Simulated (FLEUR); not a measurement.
## MnPt: which magnetic order is lowest

Aim: find out whether MnPt carries moments, and which collinear order costs least.

Calculated with FLEUR MaX-R8.1; PBE; all-electron FLAPW, Dirac cores, scalar-relativistic bands.

Report form: the programs' logs are mostly left out.

## 1. The structure

It takes space group P4/mmm (No. 123, tetragonal). Conventional cell: a = 2.830 Å, b = 2.830 Å, c = 3.660 Å, α = 90.00°, β = 90.00°, γ = 90.00°. Mn has 8 Pt at 2.71 Å and 4 Mn at 2.83 Å nearest. Nearest to Pt lie 8 Mn at 2.71 Å and 4 Pt at 2.83 Å. Farther neighbours are not listed.

## 2. Start 1: ferro +

The parallel start is the test of whether parallel moments hold.

inpgen writes inp.xml from crystal.txt; cutoffs, mixing, functional, smearing and local orbitals are then set in the file. The k list default-1 (kpts.xml, not shown) is a Γ-centred 12×12×12 mesh; where the ranks do not divide the number of points, some are split in two of half the weight.

inp.xml

```
<?xml version="1.0" encoding="UTF-8" standalone="no"?>
<fleurInput fleurInputVersion="0.39">
   <comment>
      MnPt
   </comment>
   <calculationSetup>
      <cutoffs Kmax="3.6" Gmax="10.8" GmaxXC="10.8" numbands="0"/>
      <scfLoop itmax="90" minDistance="0.00002" maxIterBroyd="15" imix="Anderson" alpha="0.05" precondParam="0.0" spinf="2.0" sdNocoIR="T"/>
      <coreElectrons ctail="T" frcor="F" kcrel="0" coretail_lmax="0"/>
      <xcFunctional name="pbe" relativisticCorrections="F"/>
      <magnetism jspins="2"/>
      <soc l_soc="F" theta="0.0" phi="0.0" spav="F"/>
      <expertModes spex="0" secvar="F"/>
      <geometryOptimization l_f="F" forcealpha="1.0" forcemix="BFGS" epsdisp="0.00001" epsforce="0.00001"/>
      <ldaU l_linMix="F" mixParam="0.05" spinf="1.0"/>
   </calculationSetup>
   <cell>
      <bzIntegration valenceElectrons="31.0" mode="hist" fermiSmearingEnergy="0.00183747">
         <kPointListSelection listName="default-1"/>
         <xi:include xmlns:xi="http://www.w3.org/2001/XInclude" href="kpts.xml"> </xi:include>
      </bzIntegration>
      <xi:include xmlns:xi="http://www.w3.org/2001/XInclude" href="sym.xml"> </xi:include>
      <bulkLattice scale="1.0">
         <bravaisMatrix>
            <row-1>    5.3479249326179996     0.0000000000000000     0.0000000000000000</row-1>
            <row-2>    0.0000000000000000     5.3479249326179996     0.0000000000000000</row-2>
            <row-3>    0.0000000000000000     0.0000000000000000     6.9163976160359999</row-3>
         </bravaisMatrix>
      </bulkLattice>
   </cell>
   <atomSpecies>
      <species name="Manganese 3.500" element="Mn" atomicNumber="25">
         <mtSphere radius="2.5" gridPoints="827" logIncrement="0.015"/>
         <atomicCutoffs lmax="10" lnonsphr="8"/>
         <electronConfig flipSpins="F">
            <coreConfig>(1s1/2) (2s1/2) (2p1/2) (2p3/2)</coreConfig>
            <valenceConfig>(3s1/2) (3p1/2) (3p3/2) (4s1/2) (3d3/2) (3d5/2)</valenceConfig>
            <stateOccupation state="(3d3/2)" spinUp="1.25" spinDown="0.75"/>
            <stateOccupation state="(3d5/2)" spinUp="3.0" spinDown="0.0"/>
         </electronConfig>
         <energyParameters s="4" p="4" d="3" f="4"/>
         <lo type="SCLO" l="0" n="3" eDeriv="0"/>
         <lo type="SCLO" l="1" n="3" eDeriv="0"/>
      </species>
      <species name="Platinum (Pt)" element="Pt" atomicNumber="78">
         <mtSphere radius="2.5" gridPoints="827" logIncrement="0.016"/>
         <atomicCutoffs lmax="10" lnonsphr="8"/>
         <electronConfig flipSpins="F">
            <coreConfig>(1s1/2) (2s1/2) (2p1/2) (2p3/2) (3s1/2) (3p1/2) (3p3/2) (4s1/2) (3d3/2) (3d5/2) (4p1/2) (4p3/2) (5s1/2) (4d3/2) (4d5/2) (4f5/2) (4f7/2)</coreConfig>
            <valenceConfig>(5p1/2) (5p3/2) (6s1/2) (5d3/2) (5d5/2)</valenceConfig>
            <stateOccupation state="(6s1/2)" spinUp="0.500000" spinDown="0.500000"/>
            <stateOccupation state="(5d3/2)" spinUp="1.800000" spinDown="1.800000"/>
            <stateOccupation state="(5d5/2)" spinUp="2.700000" spinDown="2.700000"/>
         </electronConfig>
         <energyParameters s="6" p="6" d="5" f="5"/>
         <lo type="SCLO" l="1" n="5" eDeriv="0"/>
      </species>
   </atomSpecies>
   <atomGroups>
      <atomGroup species="Manganese 3.500">
         <relPos label="                   1">.0000000000 .0000000000 .0000000000</relPos>
         <force calculate="T" relaxXYZ="TTT"/>
      </atomGroup>
      <atomGroup species="Platinum (Pt)">
         <relPos label="                   2">1.000/2.000 1.000/2.000 1.000/2.000</relPos>
         <force calculate="T" relaxXYZ="TTT"/>
      </atomGroup>
   </atomGroups>
   <output dos="F" band="F" slice="F">
      <bandDOS minEnergy="-.5*Htr" maxEnergy="0.5*Htr" sigma="0.015" storeEVData="T"/>
      <plotting iplot="0" polar="F">
         <plot TwoD="T" vec1="  1.0  0.0  0.0" vec2="  0.0  1.0  0.0" vec3="  0.0  0.0  1.0" zero="  0.0  0.0  0.0" file="plot"/>
      </plotting>
      <moessbauerParams electricFieldGradient="F" isomerShift="F" coreHyperfine="F" valenceHyperfine="F"/>
   </output>
</fleurInput>
```

crystal.txt

```
MnPt
&input film=F cartesian=F /
2.83000000000  0.00000000000  0.00000000000
0.00000000000  2.83000000000  0.00000000000
0.00000000000  0.00000000000  3.66000000000
1.8897261246
1.0 1.0 1.0

2
25 0.00000000000  0.00000000000  0.00000000000 : 3.500
78 0.50000000000  0.50000000000  0.50000000000

&kpt div1=12 div2=12 div3=12 gamma=T /
```

Launch:

```bash
$ OMP_NUM_THREADS=1 inpgen -f crystal.txt > inpgen.log  # inp.xml is then edited as shown
$ OMP_NUM_THREADS=1 mpirun -n 4 fleur_MPI > fleur.log
```

It took 46 s on 4 MPI ranks of Arm Neoverse V1, shared host; peak memory 0.26 GiB; 3 min of CPU time.

This step gave:

```yaml
free_energy: -533490.3227 eV
program_s_band_gap_on_this_mesh_in_a_metal_only_a_level_spacing: 0.003294 eV
magnetization: 4.223 μB
final_state: ferromagnetic
largest_moment: 3.815 μB
```

After 24 cycles the largest moment stands at 3.81 μB.

## 3. Order 2, typed as antiferro q=(1/2,1/2,0) +-

Another pattern of signs weighs the neighbour shells otherwise.

This order needs a doubled cell of 4 atoms. The mesh is halved along the doubled vector, so that both cells sample the same points. The k list default-1 (kpts.xml, not shown) is a Γ-centred 6×12×12 mesh.

inp.xml, as its differences from that of step 2:

```diff
@@ -17,3 +17,3 @@
    <cell>
-      <bzIntegration valenceElectrons="31.0" mode="hist" fermiSmearingEnergy="0.00183747">
+      <bzIntegration valenceElectrons="62.0" mode="hist" fermiSmearingEnergy="0.00183747">
          <kPointListSelection listName="default-1"/>
@@ -24,4 +24,4 @@
          <bravaisMatrix>
-            <row-1>    5.3479249326179996     0.0000000000000000     0.0000000000000000</row-1>
-            <row-2>    0.0000000000000000     5.3479249326179996     0.0000000000000000</row-2>
+            <row-1>   10.6958498652359992     0.0000000000000000     0.0000000000000000</row-1>
+            <row-2>    5.3479249326179996     5.3479249326179996     0.0000000000000000</row-2>
             <row-3>    0.0000000000000000     0.0000000000000000     6.9163976160359999</row-3>
@@ -39,2 +39,15 @@
             <stateOccupation state="(3d5/2)" spinUp="3.0" spinDown="0.0"/>
+         </electronConfig>
+         <energyParameters s="4" p="4" d="3" f="4"/>
+         <lo type="SCLO" l="0" n="3" eDeriv="0"/>
+         <lo type="SCLO" l="1" n="3" eDeriv="0"/>
+      </species>
+      <species name="Manganese -3.500" element="Mn" atomicNumber="25">
+         <mtSphere radius="2.5" gridPoints="827" logIncrement="0.015"/>
+         <atomicCutoffs lmax="10" lnonsphr="8"/>
+         <electronConfig flipSpins="F">
+            <coreConfig>(1s1/2) (2s1/2) (2p1/2) (2p3/2)</coreConfig>
+            <valenceConfig>(3s1/2) (3p1/2) (3p3/2) (4s1/2) (3d3/2) (3d5/2)</valenceConfig>
+            <stateOccupation state="(3d3/2)" spinUp="0.75" spinDown="1.25"/>
+            <stateOccupation state="(3d5/2)" spinUp="0.0" spinDown="3.0"/>
          </electronConfig>
@@ -63,4 +76,9 @@
       </atomGroup>
+      <atomGroup species="Manganese -3.500">
+         <relPos label="                   2">1.000/2.000 .0000000000 .0000000000</relPos>
+         <force calculate="T" relaxXYZ="TTT"/>
+      </atomGroup>
       <atomGroup species="Platinum (Pt)">
-         <relPos label="                   2">1.000/2.000 1.000/2.000 1.000/2.000</relPos>
+         <relPos label="                   3">.0000000000 1.000/2.000 1.000/2.000</relPos>
+         <relPos label="                   4">1.000/2.000 1.000/2.000 1.000/2.000</relPos>
          <force calculate="T" relaxXYZ="TTT"/>
```

crystal.txt

```
MnPt
&input film=F cartesian=F /
5.66000000000  0.00000000000  0.00000000000
2.83000000000  2.83000000000  0.00000000000
0.00000000000  0.00000000000  3.66000000000
1.8897261246
1.0 1.0 1.0

4
25 0.00000000000  0.00000000000  0.00000000000 : 3.500
25 0.50000000000  0.00000000000  0.00000000000 : -3.500
78 0.00000000000  0.50000000000  0.50000000000
78 0.50000000000  0.50000000000  0.50000000000

&kpt div1=6 div2=12 div3=12 gamma=T /
```

Wall time 3 min (4 MPI ranks); peak memory 0.41 GiB.

Spin moment in the muffin-tin sphere by atom:

```tsv
atom	spin moment in the muffin-tin sphere (μB)
Mn1	3.78
Mn2	-3.78
Pt3	0.00
Pt4	0.00
```

This step gave:

* free energy: -1066981.3362 eV
* program's band gap on this mesh (in a metal only a level spacing): 1.74e-7 eV
* magnetization: 0 μB
* final state: antiferromagnetic

It lies 345 meV a seeded atom under the first start, and its largest moment is 3.78 μB against 3.81 μB.

## 4. Run 3 (antiferro q=(0,0,1/2) +-)

An opposed order shows whether neighbours prefer unlike signs.

The cell is doubled to 4 atoms to hold this order. The mesh is halved along the doubled vector, so that both cells sample the same points. The k list default-1 (kpts.xml, not shown) is a Γ-centred 12×12×6 mesh.

inp.xml, as its differences from that of step 3:

```diff
@@ -24,5 +24,5 @@
          <bravaisMatrix>
-            <row-1>   10.6958498652359992     0.0000000000000000     0.0000000000000000</row-1>
-            <row-2>    5.3479249326179996     5.3479249326179996     0.0000000000000000</row-2>
-            <row-3>    0.0000000000000000     0.0000000000000000     6.9163976160359999</row-3>
+            <row-1>    5.3479249326179996     0.0000000000000000     0.0000000000000000</row-1>
+            <row-2>    0.0000000000000000     5.3479249326179996     0.0000000000000000</row-2>
+            <row-3>    0.0000000000000000     0.0000000000000000    13.8327952320719998</row-3>
          </bravaisMatrix>
@@ -77,3 +77,3 @@
       <atomGroup species="Manganese -3.500">
-         <relPos label="                   2">1.000/2.000 .0000000000 .0000000000</relPos>
+         <relPos label="                   2">.0000000000 .0000000000 1.000/2.000</relPos>
          <force calculate="T" relaxXYZ="TTT"/>
@@ -81,4 +81,4 @@
       <atomGroup species="Platinum (Pt)">
-         <relPos label="                   3">.0000000000 1.000/2.000 1.000/2.000</relPos>
-         <relPos label="                   4">1.000/2.000 1.000/2.000 1.000/2.000</relPos>
+         <relPos label="                   3">1.000/2.000 1.000/2.000 1.000/4.000</relPos>
+         <relPos label="                   4">1.000/2.000 1.000/2.000 -1.000/4.000</relPos>
          <force calculate="T" relaxXYZ="TTT"/>
```

crystal.txt

```
MnPt
&input film=F cartesian=F /
2.83000000000  0.00000000000  0.00000000000
0.00000000000  2.83000000000  0.00000000000
0.00000000000  0.00000000000  7.32000000000
1.8897261246
1.0 1.0 1.0

4
25 0.00000000000  0.00000000000  0.00000000000 : 3.500
25 0.00000000000  0.00000000000  0.50000000000 : -3.500
78 0.50000000000  0.50000000000  0.25000000000
78 0.50000000000  0.50000000000  0.75000000000

&kpt div1=12 div2=12 div3=6 gamma=T /
```

The job ended after 93 s (4 MPI ranks; peak memory 0.31 GiB).

Spin moment in the muffin-tin sphere by atom:

```tsv
atom	spin moment in the muffin-tin sphere (μB)
Mn1	3.81
Mn2	-3.81
Pt3	0.00
Pt4	0.00
```

This step gave:

* free energy: -1066980.7776 eV
* program's band gap on this mesh (in a metal only a level spacing): 6.10e-9 eV
* magnetization: 0 μB
* final state: antiferromagnetic

It lies 66.1 meV a seeded atom under the first start, and its largest moment is 3.81 μB against 3.81 μB.

## 5. Order 4, typed as antiferro q=(1/2,1/2,1/2) +-

Reversing part of the moments tests the sign of the couplings between them.

The cell is doubled to 4 atoms to hold this order. The mesh is halved along the doubled vector, so that both cells sample the same points. The k list default-1 (kpts.xml, not shown) is a Γ-centred 6×12×12 mesh.

inp.xml, as its differences from that of step 4:

```diff
@@ -24,5 +24,5 @@
          <bravaisMatrix>
-            <row-1>    5.3479249326179996     0.0000000000000000     0.0000000000000000</row-1>
-            <row-2>    0.0000000000000000     5.3479249326179996     0.0000000000000000</row-2>
-            <row-3>    0.0000000000000000     0.0000000000000000    13.8327952320719998</row-3>
+            <row-1>   10.6958498652359992     0.0000000000000000     0.0000000000000000</row-1>
+            <row-2>    5.3479249326179996     5.3479249326179996     0.0000000000000000</row-2>
+            <row-3>    5.3479249326179996     0.0000000000000000     6.9163976160359999</row-3>
          </bravaisMatrix>
@@ -77,3 +77,3 @@
       <atomGroup species="Manganese -3.500">
-         <relPos label="                   2">.0000000000 .0000000000 1.000/2.000</relPos>
+         <relPos label="                   2">1.000/2.000 .0000000000 .0000000000</relPos>
          <force calculate="T" relaxXYZ="TTT"/>
@@ -81,4 +81,4 @@
       <atomGroup species="Platinum (Pt)">
-         <relPos label="                   3">1.000/2.000 1.000/2.000 1.000/4.000</relPos>
-         <relPos label="                   4">1.000/2.000 1.000/2.000 -1.000/4.000</relPos>
+         <relPos label="                   3">-1.000/4.000 1.000/2.000 1.000/2.000</relPos>
+         <relPos label="                   4">1.000/4.000 1.000/2.000 1.000/2.000</relPos>
          <force calculate="T" relaxXYZ="TTT"/>
```

crystal.txt

```
MnPt
&input film=F cartesian=F /
5.66000000000  0.00000000000  0.00000000000
2.83000000000  2.83000000000  0.00000000000
2.83000000000  0.00000000000  3.66000000000
1.8897261246
1.0 1.0 1.0

4
25 0.00000000000  0.00000000000  0.00000000000 : 3.500
25 0.50000000000  0.00000000000  0.00000000000 : -3.500
78 0.75000000000  0.50000000000  0.50000000000
78 0.25000000000  0.50000000000  0.50000000000

&kpt div1=6 div2=12 div3=12 gamma=T /
```

Run time: 2.7 min. Hardware: 4 MPI ranks; peak memory 0.36 GiB.

This step gave:

| Property | Result |
| --- | --- |
| free energy | -1066981.1720 eV |
| program's band gap on this mesh (in a metal only a level spacing) | 5.02e-8 eV |
| magnetization | 0 μB |
| final state | antiferromagnetic |
| largest moment | 3.713 μB |

It lies 263 meV a seeded atom under the first start, and its largest moment is 3.71 μB against 3.81 μB.

## 6. Order 5, typed as antiferro q=(0,1/2,1/2) +-

The cell is doubled to 4 atoms to hold this order. The mesh is halved along the doubled vector, so that both cells sample the same points. The k list default-1 (kpts.xml, not shown) is a Γ-centred 12×6×12 mesh.

inp.xml, as its differences from that of step 5:

```diff
@@ -24,5 +24,5 @@
          <bravaisMatrix>
-            <row-1>   10.6958498652359992     0.0000000000000000     0.0000000000000000</row-1>
-            <row-2>    5.3479249326179996     5.3479249326179996     0.0000000000000000</row-2>
-            <row-3>    5.3479249326179996     0.0000000000000000     6.9163976160359999</row-3>
+            <row-1>    5.3479249326179996     0.0000000000000000     0.0000000000000000</row-1>
+            <row-2>    0.0000000000000000    10.6958498652359992     0.0000000000000000</row-2>
+            <row-3>    0.0000000000000000     5.3479249326179996     6.9163976160359999</row-3>
          </bravaisMatrix>
@@ -77,3 +77,3 @@
       <atomGroup species="Manganese -3.500">
-         <relPos label="                   2">1.000/2.000 .0000000000 .0000000000</relPos>
+         <relPos label="                   2">.0000000000 1.000/2.000 .0000000000</relPos>
          <force calculate="T" relaxXYZ="TTT"/>
@@ -81,4 +81,4 @@
       <atomGroup species="Platinum (Pt)">
-         <relPos label="                   3">-1.000/4.000 1.000/2.000 1.000/2.000</relPos>
-         <relPos label="                   4">1.000/4.000 1.000/2.000 1.000/2.000</relPos>
+         <relPos label="                   3">1.000/2.000 .0000000000 1.000/2.000</relPos>
+         <relPos label="                   4">1.000/2.000 1.000/2.000 1.000/2.000</relPos>
          <force calculate="T" relaxXYZ="TTT"/>
```

crystal.txt

```
MnPt
&input film=F cartesian=F /
2.83000000000  0.00000000000  0.00000000000
0.00000000000  5.66000000000  0.00000000000
0.00000000000  2.83000000000  3.66000000000
1.8897261246
1.0 1.0 1.0

4
25 0.00000000000  0.00000000000  0.00000000000 : 3.500
25 0.00000000000  0.50000000000  0.00000000000 : -3.500
78 0.50000000000  0.00000000000  0.50000000000
78 0.50000000000  0.50000000000  0.50000000000

&kpt div1=12 div2=6 div3=12 gamma=T /
```

Wall time 3.3 min (4 MPI ranks); peak memory 0.42 GiB; 13 min of CPU time.

This step gave:

* free energy: -1066980.7391 eV
* magnetization: 0 μB
* final state: antiferromagnetic
* largest moment: 3.764 μB

It lies 46.8 meV a seeded atom under the first start, and its largest moment is 3.76 μB against 3.81 μB.

[end of part 1 of 2]

[Logs and program files are shortened in this print: banners, set-up blocks, solver, clock and traceback lines can be left out without a mark of their own.]

[Logs are printed without paths, hosts, clocks, repeated set-up lines and the standing remarks that a program may print on its own settings, such as how far it seeks lower states.]

[Hosts, paths, dates, database ids (printed as entryN), source tags and the programs' standing remarks are cut or masked in the printed files.]

[Where a cell is said to come from a database of computed structures, the database is the Materials Project.]
